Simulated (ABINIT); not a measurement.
# Quasiparticle gap of MgS (Niningerite) in ABINIT, part 3 of 3

How does a plane-wave GW calculation on MgS (Niningerite) run from the first input to the gap?

ABINIT 10.8.3.22 (patched build); LDA and many-body steps on it, plane waves. Known limits of the many-body steps: not at the basis limit; coarse k mesh.

So far. Step 4 (Empty states on the mesh, 4×4×4 mesh, 43 bands): On this mesh the gap is 2.559 eV. Step 5 (Screening, 4×4×4 mesh, 39 bands, screening to 119.7 eV): Local fields lower ε∞ by 13 %. On a Γ-centred mesh this coarse the value itself is usually too large, while a short band sum pulls it down.

**6. Self-energy, 4×4×4 mesh, 39 bands, screening to 119.7 eV**

The self-energy is evaluated for the states that the input lists, and the levels follow from it, in one-shot runs by the linearised quasiparticle equation.

This step: G0W0 on LDA, plane waves, norm-conserving pseudopotentials.

run.abi

```
acell 3*1.0 Angstrom
rprim 
  0.000000000000 2.601650000000 2.601650000000
  2.601650000000 0.000000000000 2.601650000000
  2.601650000000 2.601650000000 0.000000000000
ntypat 2
znucl 12 16
natom 2
typat 1 2
xred 
  0.000000000000 0.000000000000 0.000000000000
  0.500000000000 0.500000000000 0.500000000000
pp_dirpath "pseudos"
pseudos "Mg.upf, S.upf"
ecut 38
ngkpt 4 4 4
nshiftk 1
shiftk 0 0 0
kptopt 1
chksymbreak 0
istwfk *1
occopt 1
irdwfk 1
optdriver 4
nband 39
gwcalctyp 0
ecutsigx 38
symsigma 1
nkptgw 2
kptgw 
  0.0000000000 0.0000000000 0.0000000000
  0.5000000000 0.5000000000 0.0000000000
bdgw 
  6 12
  7 10
ecuteps 4.4
irdscr 1
ppmodel 1
indata_prefix "in"
outdata_prefix "out"
tmpdata_prefix "tmp"
```

On the command line:

```
abinit run.abi > log
```

Numbers of over 12 decimals in the logs are rounded to 6 here.

The program printed:

```text
.Version 10.8.3.22 of ABINIT. v10.8.2 released Aug 2026.

 Symmetries : space group Fm -3 m (#225); Bravais cF (face-center cubic)
[... echo of the input left out ...]
== DATASET  1 ==================================================================
-   mpi_nproc: 1, omp_nthreads: -1 (-1 if OMP is not activated)

--- !DatasetInfo
iteration_state: {dtset: 1, }
dimensions: {natom: 2, nkpt: 8, mband: 39, nsppol: 1, nspinor: 1, nspden: 1, mpw: 2698, }
cutoff_energies: {ecut:  38.0, pawecutdg:  -1.0, }
electrons: {nelect:   1.60000000E+01, charge:   0.00000000E+00, occopt:   1.00000000E+00, tsmear:   1.00000000E-02, }

 SIGMA: Calculation of the GW corrections

 Based on a program developped by R.W. Godby, V. Olevano, G. Onida, and L. Reining.
 Incorporated in ABINIT by V. Olevano, G.-M. Rignanese, and M. Torrent.
.Using double precision arithmetic ; gwpc =  8

[... cell and pseudopotentials left out ...]
--------------------------------------------------------------------------------

 ==== K-mesh for the wavefunctions ====
 Number of points in the irreducible wedge :     8
[... list of points left out ...]
 Together with 48 symmetry operations and time-reversal symmetry
 yields    64 points in the full Brillouin Zone.

 ==== Q-mesh for screening function ====
 Number of points in the irreducible wedge :     8
[... list of points left out ...]
 Together with 48 symmetry operations and time-reversal symmetry
 yields    64 points in the full Brillouin Zone.

 vcoul_init : cutoff-mode = AUXILIARY_FUNCTION
 q-points for optical limit:   1
     1)      0.000010    0.000020    0.000030
 setmesh: FFT mesh size selected  =    40x   40x   40
          total number of points  =        64000

 Number of electrons calculated from density =   16.0000; Expected =   16.0000
 average of density, n =  0.067320
 r_s =    1.5249
 omega_plasma =   25.0282 [eV]

 === KS Band Gaps ===
  >>>> For spin  1
   Minimum direct gap =   3.4763 [eV], located at k-point      :   0.0000  0.0000  0.0000
   Fundamental gap    =   2.5588 [eV], Top of valence bands at :   0.0000  0.0000  0.0000
                                       Bottom of conduction at :   0.5000  0.5000  0.0000
 SIGMA fundamental parameters:
 PLASMON POLE MODEL  1
 number of plane-waves for SigmaX                 2685
 number of plane-waves for SigmaC and W            113
 number of plane-waves for wavefunctions          2685
 number of bands                                    39
 number of independent spin polarizations            1
 number of spinorial components                      1
 number of k-points in IBZ                           8
 number of q-points in IBZ                           8
 number of symmetry operations                      48
 number of k-points in BZ                           64
 number of q-points in BZ                           64
 number of frequencies for dSigma/dE                 9
 frequency step for dSigma/dE [eV]                0.25
 number of omega for Sigma on real axis              0
 max omega for Sigma on real axis  [eV]           0.00
 zcut for avoiding poles [eV]                     0.10

 EPSILON^-1 parameters (SCR file):
 dimension of the eps^-1 matrix on file            113
 dimension of the eps^-1 matrix used               113
 number of plane-waves for wavefunctions          2685
 number of bands                                    39
 number of q-points in IBZ                           8
 number of frequencies                               2
 number of real frequencies                          1
 number of imag frequencies                          1

 matrix elements of self-energy operator (all in [eV])

 Perturbative Calculation

--- !SelfEnergy_ee
iteration_state: {dtset: 1, }
kpoint     : [   0.000,    0.000,    0.000, ]
spin       : 1
KS_gap     :    3.476
QP_gap     :    5.110
Delta_QP_KS:    1.633
data: !SigmaeeData |
     Band     E0 <VxcDFT>   SigX SigC(E0)      Z dSigC/dE  Sig(E)    E-E0       E
        6   4.124 -13.284 -16.382   2.227   0.784  -0.275 -13.967  -0.683   3.441
        7   4.124 -13.284 -16.382   2.227   0.784  -0.275 -13.967  -0.683   3.441
        8   4.124 -13.284 -16.382   2.227   0.784  -0.275 -13.967  -0.683   3.441
        9   7.600 -11.356  -6.443  -3.739   0.809  -0.235 -10.406   0.950   8.551
       10  11.957  -9.766  -4.442  -4.013   0.811  -0.233  -8.703   1.063  13.020
       11  11.957  -9.766  -4.442  -4.013   0.811  -0.233  -8.703   1.063  13.020
       12  11.957  -9.766  -4.442  -4.013   0.811  -0.233  -8.703   1.063  13.020

--- !SelfEnergy_ee
iteration_state: {dtset: 1, }
kpoint     : [   0.500,    0.500,    0.000, ]
spin       : 1
KS_gap     :    4.261
QP_gap     :    6.084
Delta_QP_KS:    1.823
data: !SigmaeeData |
     Band     E0 <VxcDFT>   SigX SigC(E0)      Z dSigC/dE  Sig(E)    E-E0       E
        7   2.422 -12.459 -16.032   2.580   0.779  -0.284 -13.232  -0.773   1.649
        8   2.422 -12.459 -16.032   2.580   0.779  -0.284 -13.232  -0.773   1.649
        9   6.683 -10.852  -6.192  -3.376   0.818  -0.223  -9.801   1.050   7.733
       10   8.392  -8.957  -4.414  -3.542   0.822  -0.217  -8.134   0.823   9.214

== END DATASET(S) ==============================================================
================================================================================

 -outvars: echo values of variables after computation  --------
           etotal      0.0000000000E+00
            nband          39
             nkpt           8
          spgroup         225
 [... the other variables as echoed above ...]

 Calculation completed.
```

Numbers from this step:

| Item | Value |
| --- | --- |
| G0W0 gap on the points computed | 4.292 eV |
| starting gap on the mesh | 2.559 eV |
| k of the valence top | 0, 0, 0 |
| k of the conduction bottom | 0.5, 0.5, 0 |
| Z at the valence top | 0.784 |
| Z at the conduction bottom | 0.818 |
| least direct G0W0 gap on the computed points | 5.11 eV |

The gap on the mesh goes from 2.56 eV to 4.29 eV, a correction of +1.73 eV.

Limits: finite bands, cutoff and mesh; coarse k mesh. v1 is the top filled band, c1 the lowest empty one. Levels before and after the correction, in eV, zero at the valence-band top of each column:

|  | conduction bottom | valence top |
| --- | --- | --- |
| Kohn-Sham | 2.56 | 0.00 |
| G0W0 | 4.29 | 0.00 |

|  | level | energy (eV) |
| --- | --- | --- |
| Kohn-Sham | Γ v3-v1 | 0.000 |
| Kohn-Sham | Γ c1 | 3.476 |
| Kohn-Sham | Γ c2-c4 | 7.833 |
| Kohn-Sham | (0.5 0.5 0) v2-v1 | -1.702 |
| Kohn-Sham | (0.5 0.5 0) c1 | 2.559 |
| Kohn-Sham | (0.5 0.5 0) c2 | 4.268 |
| G0W0 | Γ v3-v1 | 0.000 |
| G0W0 | Γ c1 | 5.110 |
| G0W0 | Γ c2-c4 | 9.579 |
| G0W0 | (0.5 0.5 0) v2-v1 | -1.792 |
| G0W0 | (0.5 0.5 0) c1 | 4.292 |
| G0W0 | (0.5 0.5 0) c2 | 5.773 |

**8. What came out**

| Property | Result |
| --- | --- |
| LDA gap | 2.56 eV, indirect |
| G0W0 gap on the mesh | 4.29 eV |
| GW settings | 4×4×4 mesh, 39 bands, screening to 119.7 eV, Godby-Needs plasmon pole |
| known limits | not at the basis limit; coarse k mesh |

G0W0 moves the gap on the mesh from 2.56 eV to 4.29 eV (+1.73 eV), with Z of 0.78 and 0.82 at the edges. Local fields lower the RPA ε∞ on this mesh from 7.51 to 6.51; a Γ-centred mesh this coarse tends to raise both, most where the direct gap is narrow, while a short band sum lowers them. Only 2 of the mesh's irreducible points were corrected, so a valley elsewhere could overtake. The dearest step here is «bands along the symmetry lines». Bands and cutoff are finite, so the gap is not at the basis limit. The miss can reach some tenths of an eV and take either sign; the mesh is an error of its own. In the G0W0 run levels were corrected at 2 k points alone, so a gap called «on the mesh» is the least over those, and an edge elsewhere would be missed. The 4×4×4 mesh is coarse for this cell, which bears on the long-range parts of exchange and screening.

[Paths, hosts, dates, memory and timing lines, banners, echoed tables and standing remarks are left out of the program output.]

[Logs are printed without paths, hosts, clocks, repeated set-up lines and the standing remarks that a program may print on its own settings, such as how far it seeks lower states.]

[Runs of the session that timed out or met a known fault of the program may be left out.]

[Hosts, paths, dates, database ids (printed as entryN), source tags and the programs' standing remarks are cut or masked in the printed files.]

[G0W0 gaps are taken among the corrected bands and points alone; a level outside them can change the order at an edge.]

[Where the unnamed code stands beside ABINIT at settings called matched, ABINIT's density can come from a denser mesh and the files from another edition; pairs whose starting gaps differed by over 0.03 eV were left out, so agreement reads better than it is.]
